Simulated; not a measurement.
# Ga_Si (0) in a 72-atom cell of SiO2 (P3_121)

Wanted: the geometry of Ga_Si at charge 0 in SiO2 (P3_121), and the states that it brings. We take a cell of 72 host atoms with 1 Si taken out and 1 Ga put in.

Main program and level: unnamed code; plane-wave PAW DFT, r2SCAN; relaxation and single points of a defect supercell.

### 1. Starting point

The cell holds 72 atoms: 23 Si, 48 O and 1 Ga. Its edges and angles: a = 9.842 Å, b = 9.842 Å, c = 10.833 Å, α = 90.0°, β = 90.0°, γ = 120.0°. It derives from SiO2 (space group P3_121). Nearest the centre at fractional (0.266, 0.266, 0.500): Ga10 at 0.00 Å, O9 at 1.61 Å, O14 at 1.61 Å, O16 at 1.62 Å, O4 at 1.62 Å, Si30 at 3.06 Å, Si38 at 3.06 Å, Si12 at 3.06 Å.

Structure file:

```xyz
72
Lattice="9.8422 0.0000 0.0000 -4.9211 8.5236 0.0000 0.0000 0.0000 10.8331" Properties=species:S:1:pos:R:3 pbc="T T T"
Si    1.3066    2.2631    0.0000
Si   -1.1539    1.9987    3.6110
Si    2.3079    0.0000    1.8055
O     0.3072    1.7610    4.2497
O     0.7818    3.6474    0.6387
O    -1.0891    3.1152    2.4442
O     1.3715    1.1466    1.1668
O     3.2424    0.6144    2.9723
O     2.7678    2.5008    4.7778
Ga    1.3066    2.2631    5.4165
Si   -1.1539    1.9987    9.0276
Si    2.3079    0.0000    7.2220
O     0.3072    1.7610    9.6663
O     0.7818    3.6474    6.0552
O    -1.0891    3.1152    7.8608
O     1.3715    1.1466    6.5833
O     3.2424    0.6144    8.3889
O     2.7678    2.5008   10.1944
Si   -1.1539    6.5249    0.0000
Si   -3.6145    6.2605    3.6110
Si   -0.1527    4.2618    1.8055
O    -2.1533    6.0228    4.2497
O    -1.6787    7.9092    0.6387
O    -3.5496    7.3770    2.4442
O    -1.0891    5.4084    1.1668
O     0.7818    4.8762    2.9723
O     0.3072    6.7626    4.7778
Si   -1.1539    6.5249    5.4165
Si   -3.6145    6.2605    9.0276
Si   -0.1527    4.2618    7.2220
O    -2.1533    6.0228    9.6663
O    -1.6787    7.9092    6.0552
O    -3.5496    7.3770    7.8608
O    -1.0891    5.4084    6.5833
O     0.7818    4.8762    8.3889
O     0.3072    6.7626   10.1944
Si    6.2277    2.2631    0.0000
Si    3.7672    1.9987    3.6110
Si    7.2290    0.0000    1.8055
O     5.2283    1.7610    4.2497
O     5.7029    3.6474    0.6387
O     3.8320    3.1152    2.4442
O     6.2926    1.1466    1.1668
O     8.1635    0.6144    2.9723
O     7.6889    2.5008    4.7778
Si    6.2277    2.2631    5.4165
Si    3.7672    1.9987    9.0276
Si    7.2290    0.0000    7.2220
O     5.2283    1.7610    9.6663
O     5.7029    3.6474    6.0552
O     3.8320    3.1152    7.8608
O     6.2926    1.1466    6.5833
O     8.1635    0.6144    8.3889
O     7.6889    2.5008   10.1944
Si    3.7672    6.5249    0.0000
Si    1.3066    6.2605    3.6110
Si    4.7684    4.2618    1.8055
O     2.7678    6.0228    4.2497
O     3.2424    7.9092    0.6387
O     1.3715    7.3770    2.4442
O     3.8320    5.4084    1.1668
O     5.7029    4.8762    2.9723
O     5.2283    6.7626    4.7778
Si    3.7672    6.5249    5.4165
Si    1.3066    6.2605    9.0276
Si    4.7684    4.2618    7.2220
O     2.7678    6.0228    9.6663
O     3.2424    7.9092    6.0552
O     1.3715    7.3770    7.8608
O     3.8320    5.4084    6.5833
O     5.7029    4.8762    8.3889
O     5.2283    6.7626   10.1944
```

Screening for the image-charge correction: ε∞ = (2.49, 2.49, 2.52), ε0 = (4.64, 4.64, 4.86), computed on the host (DFPT, PBEsol, on the r2SCAN cell), and a cell off the functional's own equilibrium shifts the ionic part.

The cell's shortest repeat is 9.8 Å.

The run is spin-polarised, with the moment locked to 1 μB.

### 2. Geometry, r2SCAN

Random displacements of about 0.05 Å break the site symmetry at the start, so that the relaxation can reach a distorted minimum if there is one. Forces are taken at one point at (¼, ¼, ¼). The electron count is odd, so at least one spin is unpaired; this run locks the moment at 1 μB.

Input file q0_M1.relax/input.yaml:

```yaml
crystal:
  lattice:
    - [4.92110207, 0.0, 0.0]
    - [-2.46055103, 4.2617994, 0.0]
    - [0.0, 0.0, 5.41653476]
  atoms:
    - { symbol: Si, position: [0.53102872, 0.53102872, 0.0] }
    - { symbol: Si, position: [0.0, 0.46897128, 0.66666667] }
    - { symbol: Si, position: [0.46897128, 0.0, 0.33333333] }
    - { symbol: O, position: [0.26903805, 0.413213, 0.78458424] }
    - { symbol: O, position: [0.586787, 0.85582505, 0.11791757] }
    - { symbol: O, position: [0.14417495, 0.73096195, 0.4512509] }
    - { symbol: O, position: [0.413213, 0.26903805, 0.21541576] }
    - { symbol: O, position: [0.73096195, 0.14417495, 0.5487491] }
    - { symbol: O, position: [0.85582505, 0.586787, 0.88208243] }
  supercell: [2, 2, 2]
  defects: [{ substitution: { at: 9, symbol: Ga } }]
basis:
  ecutwfc: 500
  xc_grid: 2
hamiltonian:
  xc: r2scan
  pseudopotentials: { kind: paw, paw: { folder: soft_1 } }
kpoints:
  mp_grid: { grid: [1, 1, 1], shift: [0.25, 0.25, 0.25] }
magnetization:
  spin_polarized: true
  initial_magnetization: 1
  spin_locking: { lock_magnetization: hard }
scf:
  occupations: { method: fixed }
  max_iter: 80
output:
  forces: true
  charged_corrections: { epsilon: [2.49, 2.49, 2.52], static_epsilon: [4.64, 4.64, 4.86] }
relax:
  f_tol: 0.02
  max_steps: 80
  random_displacement: { amplitude: 0.05, seed: 5025 }
checkpoint:
  write: "../q0_M1.relax.run"
  compress: false
  write_wavefunctions: true
  write_every: 100000
```

On the command line:

```console
dft run input.yaml --threads 8 --pin off --max-ram 22609MiB --backend cpu --events-out ev --progress --plain --runs-dir out
```

Numbers of over 12 decimals in the logs are rounded to 6 here.

Output:

```text
[... repeated set-up lines and file paths are left out, and long positions are rounded to six places ...]
Warning: This run holds its total moment fixed (magnetization.spin_locking.lock_magnetization: hard) and mixes its density by anderson or broyden (scf.mixing.algorithm, typed or taken by auto). [...]
Engine: dft, aarch64-unknown-linux-gnu
Pseudopotentials: kind: paw
Pseudopotential: Si, paw, valence charge 4, recommended cutoff 500 eV (meta_gga), soft_1/Si.paw
Pseudopotential: O, paw, valence charge 6, recommended cutoff 500 eV (meta_gga), soft_1/O.paw
Pseudopotential: Ga, paw, valence charge 13, recommended cutoff 500 eV (meta_gga), soft_1/Ga.paw
Functional definition: r2SCAN
  parameter k0 = 0.174
  parameter k1 = 0.065
  parameter a1 = 4.9479
  exchange = r2scan_x(k0 = k0, k1 = k1, a1 = a1)
  correlation = r2scan_c
Crystal: 72 atoms, lattice volume = 908.797 Å³
Basis set: ecut = 500 eV, 23025 PW (Γ), exchange–correlation on 144×144×160 points (8 copies of the dense FFT grid, shifted against one another)
Bands: 269, of which v1, the nominal top of the filled ones, is band 197 counted from 1 (196 counted from 0)
Symmetry: 1 space group operations
k-points: 1
Non-local potential: Si, projectors of the file, l = 0: 2, l = 1: 2, l = 2: 1
Non-local potential: O, projectors of the file, l = 0: 2, l = 1: 2, l = 2: 1
Non-local potential: Ga, projectors of the file, l = 0: 2, l = 1: 2, l = 2: 3, l = 3: 1
PAW form: soft (Blöchl's): semilocal exchange-correlation on the pseudo side does not see the compensation charge
PAW frozen core: Si, regenerated for the run's functional (the file was generated under x = pbe(κ = 0.804, μ = 0.219515), c = pbe(β = 0.066725))
PAW frozen core: O, regenerated for the run's functional (the file was generated under x = pbe(κ = 0.804, μ = 0.219515), c = pbe(β = 0.066725))
PAW frozen core: Ga, regenerated for the run's functional (the file was generated under x = pbe(κ = 0.804, μ = 0.219515), c = pbe(β = 0.066725))
PAW one-centre angular grid: Si, 302 points (default); XC on 160 Gauss nodes
PAW one-centre angular grid: O, 302 points (default); XC on 160 Gauss nodes
PAW one-centre angular grid: Ga, 590 points (default); XC on 160 Gauss nodes
Initial density: superposition of atomic densities (chi_scale 0.1, normalization cell, long waves kept (reshape's long-wave potential 0.36 eV rms))
Starting moments: Σ|m| = 1 μB on 72 of 72 sites
Initial wavefunctions: pseudopotential atomic-orbital guess
Functional: x = r2scan, c = r2scan; τ floored in thin density (d = 2e-4 eV/Å³)
SCF iter   1: F=—  HF=-45894.911372 eV  |F-HF|=—  |Δ(HF+E_count)|=         —  Δρ=6.63e-2 (↑6.63e-2 ↓6.60e-2)  dr2=1.51e2  dr2_τ=4.03e0  dr2_m=1.60e-1  M=1.000 μB ∫|m|=1.025 μB  β_m=1.20  ethr=3.10e-3  ⟨swp⟩=5.0  Hψ=1746  notcnv=0  defer=138
preconditioner: auto → Resta (q_TF=auto, 2.373 Å⁻¹)  ε∞=2.6  [insulator: Δε(μ)=0.045 eV  Ē_g=19.454 eV  n_scr=212 (ndim 8)  ℏωp=24.4 eV  f_vac=0.005  ε∞_Penn≈2.6]
spin=Collinear: Resta preconditioning applied to the charge; magnetization (m = ρ↑ − ρ↓) channel mixes plain (no charge-response kernel on spin).
SCF iter   2: F=—  HF=-45864.626617 eV  |F-HF|=—  |Δ(HF+E_count)|=    3.03e1  Δρ=3.47e-2 (↑3.29e-2 ↓3.47e-2)  dr2=4.06e1  dr2_τ=4.50e-1  dr2_m=3.60e-1  M=1.000 μB ∫|m|=1.223 μB  β_m=1.20  ethr=3.10e-3  ⟨swp⟩=3.0  Hψ=962  notcnv=0  defer=139  κ⁻¹=1.0e0(r=1)
SCF iter   3: F=—  HF=-45860.897013 eV  |F-HF|=—  |Δ(HF+E_count)|=    3.73e0  Δρ=2.35e-2 (↑1.76e-2 ↓2.35e-2)  dr2=7.70e0  dr2_τ=1.80e-1  dr2_m=8.07e-1  M=1.000 μB ∫|m|=1.345 μB  β_m=1.20  ethr=3.10e-3  ⟨swp⟩=3.0  Hψ=813  notcnv=0  defer=140  κ⁻¹=1.9e-1(r=2)
SCF iter   4: F=—  HF=-45861.421045 eV  |F-HF|=—  |Δ(HF+E_count)|=   5.24e-1  Δρ=1.41e-2 (↑1.33e-2 ↓1.41e-2)  dr2=3.18e0  dr2_τ=7.29e-2  dr2_m=9.08e-2  M=1.000 μB ∫|m|=1.214 μB  β_m=1.20  ethr=1.96e-3  ⟨swp⟩=2.0  Hψ=879  notcnv=0  defer=140  κ⁻¹=4.1e-2(r=3)
SCF iter   5: F=—  HF=-45861.771340 eV  |F-HF|=—  |Δ(HF+E_count)|=   3.50e-1  Δρ=1.41e-2 (↑8.48e-3 ↓1.41e-2)  dr2=3.18e0  dr2_τ=4.99e-2  dr2_m=2.15e-1  M=1.000 μB ∫|m|=1.214 μB  β_m=1.20  ethr=8.09e-4  ⟨swp⟩=2.0  Hψ=719  notcnv=0  defer=141  κ⁻¹=6.3e-3(r=4)
SCF iter   6: F=—  HF=-45861.691221 eV  |F-HF|=—  |Δ(HF+E_count)|=   8.01e-2  Δρ=1.36e-2 (↑7.77e-3 ↓1.36e-2)  dr2=2.04e0  dr2_τ=5.89e-2  dr2_m=3.56e-1  M=1.000 μB ∫|m|=1.198 μB  β_m=1.20  ethr=8.09e-4  ⟨swp⟩=1.5  Hψ=555  notcnv=0  defer=141  κ⁻¹=5.9e-3(r=5)
SCF iter   7: F=—  HF=-45861.969617 eV  |F-HF|=—  |Δ(HF+E_count)|=   2.78e-1  Δρ=1.11e-2 (↑3.24e-3 ↓1.11e-2)  dr2=1.53e0  dr2_τ=3.25e-2  dr2_m=2.29e-1  M=1.000 μB ∫|m|=1.204 μB  β_m=1.20  ethr=5.20e-4  ⟨swp⟩=2.0  Hψ=406  notcnv=0  defer=141  κ⁻¹=3.2e-3(r=6)
SCF iter   8: F=—  HF=-45861.942537 eV  |F-HF|=—  |Δ(HF+E_count)|=   2.71e-2  Δρ=8.15e-3 (↑1.53e-3 ↓8.15e-3)  dr2=8.40e-1  dr2_τ=1.36e-2  dr2_m=1.34e-1  M=1.000 μB ∫|m|=1.176 μB  β_m=1.20  ethr=3.90e-4  ⟨swp⟩=2.0  Hψ=482  notcnv=0  defer=141  κ⁻¹=5.1e-4(r=7)
SCF iter   9: F=—  HF=-45861.948406 eV  |F-HF|=—  |Δ(HF+E_count)|=   5.87e-3  Δρ=1.03e-2 (↑8.82e-4 ↓1.03e-2)  dr2=1.31e0  dr2_τ=2.22e-2  dr2_m=2.20e-1  M=1.000 μB ∫|m|=1.184 μB  β_m=1.20  ethr=2.14e-4  ⟨swp⟩=2.0  Hψ=631  notcnv=0  defer=141  κ⁻¹=3.9e-4(r=8)
SCF iter  10: F=—  HF=-45861.934045 eV  |F-HF|=—  |Δ(HF+E_count)|=   1.44e-2  Δρ=1.36e-3 (↑7.90e-4 ↓1.36e-3)  dr2=1.92e-2  dr2_τ=3.17e-4  dr2_m=2.44e-3  M=1.000 μB ∫|m|=1.137 μB  β_m=1.20  ethr=2.14e-4  ⟨swp⟩=1.5  Hψ=403  notcnv=0  defer=138  κ⁻¹=3.6e-4(r=8)
SCF iter  11: F=—  HF=-45861.938315 eV  |F-HF|=—  |Δ(HF+E_count)|=   4.27e-3  Δρ=1.60e-3 (↑6.40e-4 ↓1.60e-3)  dr2=3.35e-2  dr2_τ=5.00e-4  dr2_m=4.17e-3  M=1.000 μB ∫|m|=1.138 μB  β_m=1.20  ethr=4.89e-6  ⟨swp⟩=2.0  Hψ=730  notcnv=0  defer=141  κ⁻¹=1.7e-4(r=8)
SCF iter  12: F=—  HF=-45861.942026 eV  |F-HF|=—  |Δ(HF+E_count)|=   3.71e-3  Δρ=3.00e-3 (↑3.70e-4 ↓3.00e-3)  dr2=1.08e-1  dr2_τ=1.79e-3  dr2_m=1.79e-2  M=1.000 μB ∫|m|=1.138 μB  β_m=1.20  ethr=4.89e-6  ⟨swp⟩=2.0  Hψ=782  notcnv=0  defer=141  κ⁻¹=1.4e-4(r=8)
SCF iter  13: F=—  HF=-45861.942287 eV  |F-HF|=—  |Δ(HF+E_count)|=   2.61e-4  Δρ=1.89e-3 (↑3.35e-4 ↓1.89e-3)  dr2=4.40e-2  dr2_τ=6.88e-4  dr2_m=6.89e-3  M=1.000 μB ∫|m|=1.136 μB  β_m=1.20  ethr=4.89e-6  ⟨swp⟩=2.0  Hψ=704  notcnv=0  defer=139  κ⁻¹=5.3e-5(r=8)
SCF iter  14: F=—  HF=-45861.942920 eV  |F-HF|=—  |Δ(HF+E_count)|=   6.33e-4  Δρ=2.51e-3 (↑3.27e-4 ↓2.51e-3)  dr2=7.89e-2  dr2_τ=1.28e-3  dr2_m=1.26e-2  M=1.000 μB ∫|m|=1.137 μB  β_m=1.20  ethr=4.89e-6  ⟨swp⟩=1.5  Hψ=403  notcnv=0  defer=136  κ⁻¹=2.3e-5(r=8)
[...]
SCF iter   5: F=—  HF=-45867.414261 eV  |F-HF|=—  |Δ(HF+E_count)|=   2.86e-5  Δρ=1.28e-4 (↑5.88e-5 ↓1.28e-4)  dr2=2.28e-4  dr2_τ=3.77e-6  dr2_m=2.66e-5  M=1.000 μB ∫|m|=1.161 μB  β_m=1.20  ethr=1.39e-7  ⟨swp⟩=2.0  Hψ=656  notcnv=0  defer=132  κ⁻¹=2.6e-3(r=4)
SCF iter   6: F=—  HF=-45867.414245 eV  |F-HF|=—  |Δ(HF+E_count)|=   1.56e-5  Δρ=1.40e-4 (↑2.90e-5 ↓1.40e-4)  dr2=2.49e-4  dr2_τ=4.42e-6  dr2_m=3.81e-5  M=1.000 μB ∫|m|=1.161 μB  β_m=1.20  ethr=5.81e-8  ⟨swp⟩=1.5  Hψ=408  notcnv=0  defer=132  κ⁻¹=1.2e-3(r=5)
SCF iter   7: F=—  HF=-45867.414244 eV  |F-HF|=—  |Δ(HF+E_count)|=   1.68e-6  Δρ=1.05e-4 (↑1.39e-5 ↓1.05e-4)  dr2=1.43e-4  dr2_τ=2.71e-6  dr2_m=2.26e-5  M=1.000 μB ∫|m|=1.161 μB  β_m=1.20  ethr=5.81e-8  ⟨swp⟩=1.5  Hψ=460  notcnv=0  defer=132  κ⁻¹=3.6e-4(r=6)
SCF iter   8: F=—  HF=-45867.414243 eV  |F-HF|=—  |Δ(HF+E_count)|=   1.15e-6  Δρ=1.23e-5 (↑1.13e-5 ↓1.23e-5)  dr2=2.53e-6  dr2_τ=4.79e-8  dr2_m=3.09e-8  M=1.000 μB ∫|m|=1.161 μB  β_m=1.20  ethr=3.64e-8  ⟨swp⟩=1.5  Hψ=408  notcnv=0  defer=132  κ⁻¹=2.2e-5(r=7)
SCF iter   9: F=—  HF=-45867.414988 eV  |F-HF|=—  |Δ(HF+E_count)|=   7.46e-4  Δρ=1.34e-5 (↑5.46e-6 ↓1.34e-5)  dr2=3.14e-6  dr2_τ=5.14e-8  dr2_m=2.61e-7  M=1.000 μB ∫|m|=1.161 μB  β_m=1.20  ethr=6.43e-10  ⟨swp⟩=2.0  Hψ=711  notcnv=0  defer=132  κ⁻¹=1.4e-5(r=8)
SCF iter  10: F=—  HF=-45867.414988 eV  |F-HF|=—  |Δ(HF+E_count)|=   2.92e-8  Δρ=5.08e-6 (↑2.88e-6 ↓5.08e-6)  dr2=3.88e-7  dr2_τ=7.16e-9  dr2_m=4.34e-8  M=1.000 μB ∫|m|=1.161 μB  β_m=1.20  ethr=6.43e-10  ⟨swp⟩=1.5  Hψ=407  notcnv=0  defer=132  κ⁻¹=2.9e-5(r=8)
SCF iter  11: F=—  HF=-45867.414989 eV  |F-HF|=—  |Δ(HF+E_count)|=   9.56e-8  Δρ=4.55e-6 (↑9.90e-7 ↓4.55e-6)  dr2=2.74e-7  dr2_τ=5.50e-9  dr2_m=3.94e-8  M=1.000 μB ∫|m|=1.161 μB  β_m=1.20  ethr=9.88e-11  ⟨swp⟩=2.0  Hψ=711  notcnv=0  defer=132  κ⁻¹=1.5e-5(r=8)
SCF iter  12: F=—  HF=-45867.414989 eV  |F-HF|=—  |Δ(HF+E_count)|=   6.09e-9  Δρ=2.68e-6 (↑8.78e-7 ↓2.68e-6)  dr2=1.13e-7  dr2_τ=1.83e-9  dr2_m=1.22e-8  M=1.000 μB ∫|m|=1.161 μB  β_m=1.20  ethr=6.98e-11  ⟨swp⟩=1.5  Hψ=407  notcnv=0  defer=132  κ⁻¹=5.5e-6(r=8)
SCF iter  13: F=-45867.414989 eV  HF=-45867.414989 eV  |F-HF|=5.28e-9  |Δ(HF+E_count)|=   6.44e-9  Δρ=8.02e-7 (↑6.28e-7 ↓8.02e-7)  dr2=1.19e-8  dr2_τ=2.61e-10  dr2_m=5.08e-10  M=1.000 μB ∫|m|=1.161 μB  ethr=2.54e-11  ⟨swp⟩=3.0  Hψ=1220  notcnv=0
SCF 8 converged in 13 iterations: F = -45867.414989 eV  dr2 = 1.19e-8
relax step   8: F+E_penalty+E_count = -45867.41498854 eV  Δ(F+E_penalty+E_count) = -1.832e-4 eV  max|allowed force component| = 1.661e-2 eV/Å  Δτ_max = 0.0064 Å  (13 SCF iters, accepted)
NSCF: frozen V_eff on 1 k-points
the band table was solved once a step of the walk had ended and its energy, with any forces and stress, was formed, with the checks that follow a solve (2884 applications of the Hamiltonian). They found nothing against the state; [...]
iter 1 solved again at ethr=3.03e-12 eV; its pass at ethr=3.10e-3 eV (dr2=1.19e-8 eV) is discarded
SCF iter   1: F=—  HF=-45867.414989 eV  |F-HF|=—  |Δ(HF+E_count)|=         —  Δρ=8.03e-7 (↑6.28e-7 ↓8.03e-7)  dr2=1.19e-8  dr2_τ=2.61e-10  dr2_m=5.07e-10  M=1.000 μB ∫|m|=1.161 μB  β_m=1.20  ethr=3.03e-12  ⟨swp⟩=2.0  Hψ=1889  notcnv=0
SCF iter   2: F=-45867.414989 eV  HF=-45867.414989 eV  |F-HF|=5.09e-9  |Δ(HF+E_count)|=   3.16e-9  Δρ=5.02e-7 (↑4.68e-7 ↓5.02e-7)  dr2=5.27e-9  dr2_τ=1.30e-10  dr2_m=2.36e-10  M=1.000 μB ∫|m|=1.161 μB  ethr=3.03e-12  ⟨swp⟩=3.0  Hψ=939  notcnv=0
SCF 9 converged in 2 iterations: F = -45867.414989 eV  dr2 = 5.27e-9
NSCF: frozen V_eff on 1 k-points
the band table was solved once a step of the walk had ended and its energy, with any forces and stress, was formed, with the checks that follow a solve (1884 applications of the Hamiltonian). They found nothing against the state; [...]
SCF converged after 2 iterations
Stability not checked: this state was not tested for a lower state beside it, because the mixer in use, unlike msr1, does not test its closes by its own steps (another_mixer; see scf.mixing.algorithm and scf.lower_state_search)
Magnetization: 1.0000 μB (197.0000 up, 196.0000 down)
Absolute magnetization: 1.1604 μB (∫|ρ↑−ρ↓|, with the PAW one-centre terms)
Spin contamination: 0.0030 ħ² per cell (⟨S²⟩ above its minimum at these occupations)
Per-site moments (μB) at R_I (Å): [(-9.361423135213346e-5, 0.666036), (-0.00154717, 0.663415), (-5.530799549384761e-5, 0.664986), [... 69 left out ...]
Free energy (F): -45867.414989 eV
Harris-Foulkes:  -45867.414989 eV  (|F-HF|=5.09e-9)
Internal energy: -45867.414989 eV  (E = F + TS)
E sigma→0 (E₀):  -45867.414989 eV
Fermi energy:    2.193671 (↑ 2.014680, ↓ 2.193671) eV
--- Per-component energies (eV) ---
  E_band       = -2003.817711
  E_kinetic    = 9457.594938
  E_local      = -25331.489159  (includes V_loc(G=0)·N_el)
  E_nonlocal   = 2887.294973
  E_hartree    = 9760.195537
  E_xc         = -4721.453164
  E_vxc        = -6222.538802  (∫ρ·V_xc dr)
  E_paw        = -21900.000141  (= ΣΔE_a)
  E_vpaw       = -2704.602194  (= ΣTr[D̂ρ^β])
  E_aug_tail   = 0.013622  (compensation charges beyond the density's cutoff)
  E_vtau       = 389.518010  (kinetic-family band-sum trace: ∫τ·v_τ [+ j·A + Jᵃ·Aᵃ] dr)
  E_ewald      = -16015.627395
  E_core_change = -3.944201  (= ΣΔE_core)
  E_smearing   = -0.000000  (= −TS)
  E_closure    = -0.000000  (closes the sum)
  Σ components = -45867.414989   (vs F -45867.414989, Δ=0.00e0)
--- Forces (eV/Å), atoms counted from 1 ---
  atom   1  Si     0.00393926     0.00220919     0.00214278
  atom   2  Si    -0.01657158    -0.00079990    -0.00194997
  [... 1 atom left out ...]
  atom   4  O      0.00625406    -0.00352648     0.00084863
  [... 4 atoms left out ...]
  atom   9  O     -0.00223867    -0.00317952    -0.00002904
  atom  10  Ga     0.00611869     0.01376500     0.00038172
  [... 1 atom left out ...]
  atom  12  Si     0.00788341    -0.01109790    -0.00072284
  [... 1 atom left out ...]
  atom  14  O     -0.00094919    -0.00359571     0.00447170
  [... 1 atom left out ...]
  atom  16  O     -0.00516715     0.00148212    -0.00082905
  [... 13 atoms left out ...]
  atom  30  Si     0.00661968    -0.00007666    -0.00860137
  [... 1 atom left out ...]
  atom  32  O     -0.00291568     0.00486975     0.00413151
  [... 5 atoms left out ...]
  atom  38  Si    -0.00652309     0.00162930     0.00213360
  [... 34 atoms left out ...]
  max |Σ_I F_I| component: 6.85e-4 eV/Å
--- Band table (eV) ---
  k-point 0 ↑: bands = ["-18.1458", "-18.0126", "-17.9771", "-17.9221", [... 261 left out ...] "14.9314", "14.9949", "15.0464", "15.0971"]
  k-point 0 ↓: bands = ["-18.1349", "-17.9971", "-17.9652", "-17.9110", [... 261 left out ...] "14.9457", "15.0049", "15.0563", "15.1047"]
--- Relaxed structure (8 steps of the walk, 8 accepted, 0 SCFs on fresh bases) ---
  F+E_penalty+E_count = -45867.41498854 eV   max|allowed force component| = 1.661e-2 eV/Å
  atoms:
    - { symbol: Si, position: [0.269773, 0.269899, -0.000115] }
    - { symbol: Si, position: [-0.001316, 0.229646, 0.329042] }
    [... 1 atom left out ...]
    - { symbol: O, position: [0.133346, 0.194651, 0.375640] }
    [... 4 atoms left out ...]
    - { symbol: O, position: [0.459735, 0.302603, 0.444574] }
    - { symbol: Ga, position: [0.276057, 0.276339, 0.500048] }
    [... 1 atom left out ...]
    - { symbol: Si, position: [0.229911, -0.000793, 0.670984] }
    [... 1 atom left out ...]
    - { symbol: O, position: [0.301836, 0.460230, 0.554688] }
    [... 1 atom left out ...]
    - { symbol: O, position: [0.195395, 0.134550, 0.625189] }
    [... 13 atoms left out ...]
    - { symbol: Si, position: [0.232200, 0.510979, 0.668152] }
    [... 1 atom left out ...]
    - { symbol: O, position: [0.291302, 0.937009, 0.557063] }
    [... 5 atoms left out ...]
    - { symbol: Si, position: [0.510457, 0.232603, 0.331384] }
    [... 34 atoms left out ...]
```

It took 6 min on 8 threads of Arm Neoverse V2, shared host; peak memory 3.8 GiB.

Step by step:

```
step  energy less that of the first step (eV)  largest force component (eV/Å)
   1                                   0.0000                          9.4695
   2                                  -3.4896                          4.2413
   3                                  -5.3171                          0.8932
   4                                  -5.3799                          0.4119
   5                                  -5.4666                          0.0891
   6                                  -5.4706                          0.0592
   7                                  -5.4714                          0.0256
   8                                  -5.4715                          0.0166
```

The atoms that moved most (Å, from the sites as typed, ahead of the random displacement, the mean shift of all atoms taken out):

```
atom      dx      dy      dz  length
 O14  -0.075   0.272  -0.045   0.285
  O9   0.269   0.075   0.039   0.282
 O16  -0.110  -0.004   0.190   0.220
  O4   0.048  -0.106  -0.179   0.214
 O34  -0.109   0.108   0.081   0.174
 O40   0.143  -0.043  -0.079   0.169
Si30  -0.076   0.090   0.017   0.119
Si38   0.113  -0.020  -0.020   0.116
```

The largest force component ends at 0.0166 eV/Å, within the tolerance of 0.02 eV/Å. The energy fell by 5.47 eV, counted from the randomly displaced start.

Neighbours of Ga10 at the end:

```
atom  distance (Å)
  O9         1.797
 O14         1.798
  O4         1.818
 O16         1.819
Si30         3.136
Si12         3.136
Si38         3.137
 Si2         3.137
```

(Continued in part 2 of 2.)

[Logs are printed without paths, hosts, clocks, repeated set-up lines and the standing remarks that a program may print on its own settings, such as how far it seeks lower states.]

[Hosts, paths, dates, database ids (printed as entryN), source tags and the programs' standing remarks are cut or masked in the printed files.]

[A defect's name tells the site on which it was built; relaxed atoms can leave that site.]

[For some hosts the program warned that the k-mesh of the response run may be too coarse for force constants and the static dielectric constant; such warnings are not shown here.]
